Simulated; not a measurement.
## Cost against accuracy in the optics of MnClF (model structure)

Aim: to see which settings the spectrum of MnClF (model structure) depends on, and what each costs. The cell was made here by substitution or stacking, whether or not such a phase is known.

Main program and level: unnamed code; DFT, PBE+U, plane-wave PAW, default files, scalar-relativistic, independent-particle optical response without local fields.

Report form: the programs' logs are mostly left out.

## (1) The structure

The cell holds 3 atoms: 1 Mn, 1 Cl and 1 F. Its edges and angles: a = 3.251 Å, b = 3.251 Å, c = 28.936 Å, α = 90.0°, β = 90.0°, γ = 60.0°. The Cl of the upper face replaced by F in a single layer of MnCl2. Vacuum lies along c. The height across the vacuum is the one that the program set for its solve, not the one typed.

## (2) Relaxation

The structure was built or cut out here, so it is relaxed before any spectrum is computed.

This step: DFT, PBE+U, plane-wave PAW, default files, scalar-relativistic, relaxation.

input.yaml reads:

```yaml
crystal:
  lattice:
    - [3.25077259, 0.0, 0.0]
    - [1.6253863, 2.81525165, 0.0]
    - [0.0, 0.0, 18.91166667]
  atoms:
    - { symbol: Mn, position: [0.66666667, 0.66666667, 0.5], spin: 4.0 }
    - { symbol: Cl, position: [0.33333333, 0.33333333, 0.43210886] }
    - { symbol: F, position: [0.0, 0.0, 0.56789114] }
  periodic: [true, true, false]
magnetization:
  spin_polarized: true
kpoints:
  mp_grid: { grid: [9, 9, 1] }
scf:
  occupations: { method: fermi_dirac, width: 0.05 }
hamiltonian:
  xc: pbe
  pseudopotentials: { kind: paw }
  hubbard: [{ species: Mn, l: d, u_eff: 3.9 }]
output:
  forces: true
  stress: true
relax:
  f_tol: 0.02
  max_steps: 50
  cell: {}
```

On the command line:

```sh
$ dft run input.yaml --threads 4 --pin off --max-ram 8192MiB --backend cpu --events-out ev --progress --plain --runs-dir out
```

Elapsed: 13 s, on 4 threads of AMD EPYC 9R45, shared host; peak memory 0.75 GiB; 48 s of CPU time.

With the open boundary the program solves in a cell lengthened to 28.9 Å along the normal; volumes below are of that cell.

The steps of the relaxation:

| step | energy less that of the first step (eV) | largest force component (eV/Å) | volume (Å³) |
| --- | --- | --- | --- |
| 1 | 0.0000 | 4.5117 | 264.81 |
| 2 | -0.7935 | 1.4411 | 291.25 |
| 3 | -0.9427 | 0.3345 | 302.51 |
| 4 | -0.9532 | 0.0680 | 309.77 |
| 5 | -0.9538 | 0.0073 | 309.03 |
| 6* | -0.9941 | 0.0051 | 309.03 |
| 7 | -0.9976 | 0.0116 | 314.30 |
| 8 | -0.9974 | 0.0028 | 316.34 |
| 9* | -0.9997 | 0.0024 | 316.34 |
| 9* | -0.9997 | 0.0024 | 316.34 |

Relaxation steps marked * repeat the geometry before them on a plane-wave basis chosen anew for their cell, so energy and pressure can jump there.

Forces are held to the 6 operations that the run works with; a distortion that breaks them can't arise in this run.

```csv
cell as run,before,after,change
a (Å),3.251,3.553,+9.3 %
b (Å),3.251,3.553,+9.3 %
```

The atoms that moved most (Å, along periodic axes as changes of fractional coordinates times the final cell, across vacuum about the mean position):

```
atom     dx     dy      dz  length
 Mn1  0.000  0.000   0.195   0.195
  F3  0.000  0.000  -0.191   0.191
```

Final coordinates:

```
Mn Cl F
1.0
     3.55298    0.00000    0.00000
     1.77649    3.07697    0.00000
     0.00000    0.00000   28.93574
Mn Cl F
1 1 1
Direct
  0.66667 0.66667 0.33352
  0.33333 0.33333 0.28229
  0.00000 0.00000 0.36454
```

The relaxation ends with a largest force component of 0.0024 eV/Å.

## (3) Spectrum

The spectrum is a sum over vertical transitions between filled and empty bands at the fixed density, so many empty bands are needed.

This step: DFT, PBE+U, plane-wave PAW, default files, scalar-relativistic, independent-particle optical response without local fields.

input.yaml, the sections that differ from step 2:

```yaml
crystal:
  lattice:
    - [3.5529778026, -3.2e-09, 0.0]
    - [1.776488904, 3.0769690346, 0.0]
    - [0.0, 0.0, 28.9357384381]
  atoms:
    - { symbol: Mn, position: [0.6666666667, 0.6666666667, 0.3335248097], spin: 4.0 }
    - { symbol: Cl, position: [0.3333333333, 0.3333333333, 0.2822929623] }
    - { symbol: F, position: [0.0, 0.0, 0.3645442832] }
  periodic: [true, true, false]
scf:
  occupations: { method: gaussian, width: 0.02 }
output:
  optics:
    e_range: [0, 12]
    de: 0.05
    sigma: 0.1
    nscf_kmesh: { grid: [15, 15, 1] }
    bands: { spectra_wanted_up_to: 12 }
# magnetization, kpoints, hamiltonian: as in step 2
# relax: removed
```

Wall time 23 s (4 threads); peak memory 1.5 GiB; 87 s of CPU time.

Read-outs, printed or worked out from the files:

| Item | Value |
| --- | --- |
| magnetization | 5.000 μB |
| absolute magnetization | 5.001 μB |
| site moments | 4.316, 0.06498, 0.05993 μB |
| static polarisability along x | 0.9221 Å |
| onset (0.5 % absorbance, or the direct gap if higher) | 5.145 eV |
| strongest absorbance peak | 9.440 eV |
| peak absorbance | 9.996 % |
| least direct gap on the mesh | 3.348 eV |
| bands summed | 46 |
| spectra valid up to | 16.11 eV |
| program's estimate of the k-sum error in Im epsilon | 0.06 % |
| electrons in the f-sum | 11.31 |

The absorbance of the free sheet, E ∥ x or y has structure finer than the step of the table below, so its rows give means over 0.25 eV, whole bins alone (the curve runs from 0 to 12 eV). Peaks (eV: height): 6.800: 7.64, 7.550: 8.13, 8.100: 6.84, 8.950: 8.81, 9.450: 9.98, 10.600: 9.03, 11.800: 9.47.

Absorbance of the free sheet, E ∥ x or y against photon energy; means over each step:

```
photon energy (eV)  absorbance of the free sheet, E ∥ x or y (%)
              3.00                                             0
              3.25                                       0.00432
              3.50                                        0.0289
              3.75                                        0.0459
              4.00                                        0.0606
              4.25                                        0.0750
              4.50                                        0.0899
              4.75                                         0.106
              5.00                                         0.217
              5.25                                         0.598
              5.50                                          1.38
              5.75                                          3.23
              6.00                                          3.80
              6.25                                          3.35
              6.50                                          4.25
              6.75                                          6.95
              7.00                                          6.20
              7.25                                          4.91
              7.50                                          6.97
              7.75                                          6.58
              8.00                                          6.09
              8.25                                          5.95
              8.50                                          6.42
              8.75                                          8.38
              9.00                                          8.50
              9.25                                          7.58
              9.50                                          8.99
              9.75                                          7.65
             10.00                                          7.26
             10.25                                          8.10
             10.50                                          8.50
             10.75                                          8.26
             11.00                                          7.72
             11.25                                          7.16
             11.50                                          7.36
             11.75                                          8.93
```

## (4) Biaxial strain, x +6.0 %, y +6.0 %

Deforming the cell changes overlaps and with them gaps and oscillator strengths.

input.yaml, as its differences from that of step 3:

```diff
@@ -2,4 +2,4 @@
   lattice:
-    - [3.5529778026, -3.2e-09, 0.0]
-    - [1.776488904, 3.0769690346, 0.0]
+    - [3.7661564708, -3.3e-09, 0.0]
+    - [1.8830782383, 3.2615871766, 0.0]
     - [0.0, 0.0, 28.9357384381]
@@ -13,3 +13,3 @@
 kpoints:
-  mp_grid: { grid: [9, 9, 1] }
+  mp_grid: { grid: [8, 8, 1] }
 scf:
```

Wall time 25 s (4 threads); peak memory 1.6 GiB; 96 s of CPU time.

Read-outs, printed or worked out from the files:

* magnetization: 5 μB
* absolute magnetization: 5.002 μB
* site moments: 4.433, 0.04227, 0.04129 μB
* static polarisability along x: 0.8856 Å
* onset (0.5 % absorbance, or the direct gap if higher): 4.894 eV
* strongest absorbance peak: 7.473 eV
* peak absorbance: 9.335 %
* least direct gap on the mesh: 3.357 eV
* bands summed: 47
* spectra valid up to: 16.03 eV
* program's estimate of the k-sum error in Im epsilon: 0.05 %
* electrons in the f-sum: 11.05

The atoms keep their fractional positions in the strained cell; they aren't relaxed.

The absorbance of the free sheet has structure finer than the step of the table below, so its rows give means over 0.5 eV, whole bins alone (the curve runs from 0 to 12 eV). Peaks (eV: height): base run 6.80: 7.64, 7.55: 8.13, 8.10: 6.84, 8.95: 8.81, 9.45: 9.98, 10.60: 9.03, 11.80: 9.47; biaxial strain, x +6.0 %, y +6.0 % 6.25: 7.58, 7.45: 9.20, 8.05: 8.88, 9.05: 7.42, 10.10: 7.62, 11.50: 7.83.

The runs together. The absorbance of the free sheet by photon energy; means over each step:

| photon energy (eV) | base run (%) | biaxial strain, x +6.0 %, y +6.0 % (%) |
| --- | --- | --- |
| 3.0 | 1.3e-4 | 4.8e-4 |
| 3.5 | 0.0270 | 0.0819 |
| 4.0 | 0.0606 | 0.113 |
| 4.5 | 0.0900 | 0.139 |
| 5.0 | 0.273 | 0.993 |
| 5.5 | 1.55 | 2.70 |
| 6.0 | 3.63 | 4.70 |
| 6.5 | 4.60 | 5.44 |
| 7.0 | 6.30 | 3.78 |
| 7.5 | 6.39 | 7.36 |
| 8.0 | 6.15 | 7.95 |
| 8.5 | 6.67 | 5.62 |
| 9.0 | 8.17 | 6.05 |
| 9.5 | 8.38 | 6.42 |
| 10.0 | 7.54 | 7.16 |
| 10.5 | 8.44 | 6.49 |
| 11.0 | 7.67 | 6.74 |
| 11.5 | 7.62 | 7.48 |

The static polarisability goes from 0.922 to 0.886 Å, the least direct gap goes from 3.35 to 3.36 eV, the onset goes from 5.15 to 4.89 eV and the strongest peak, at 9.44 eV before, now lies at 7.47 eV, at about the same cost.

## (5) What came out

```
static polarisability along x                         : 0.922 Å
onset (0.5 % absorbance, or the direct gap if higher) : 5.15 eV
strongest absorbance peak                             : 9.44 eV
peak absorbance                                       : 10.00 %
```

**Reading.** The static polarisability moves in “biaxial strain, x +6.0 %, y +6.0 %” (-4 %). The absorbance passes 0.5 % only at 5.15 eV, 1.80 eV above the least direct gap: the lowest transitions are weak or forbidden for this polarisation, or few states take part. Excitons and phonon-assisted transitions are missing, and so are local fields. In the base run ε includes the program's bounded estimate of what the bands above those summed add. The magnetic state comes from one start and need not be the lowest. In the base run the cell is 28.9 Å high, and the in-plane polarisability is (ε − 1) times that height over 4π; a run in another cell uses its own height.

[Logs are printed without paths, hosts, clocks, repeated set-up lines and the standing remarks that a program may print on its own settings, such as how far it seeks lower states.]

[Hosts, paths, dates, database ids (printed as entryN), source tags and the programs' standing remarks are cut or masked in the printed files.]
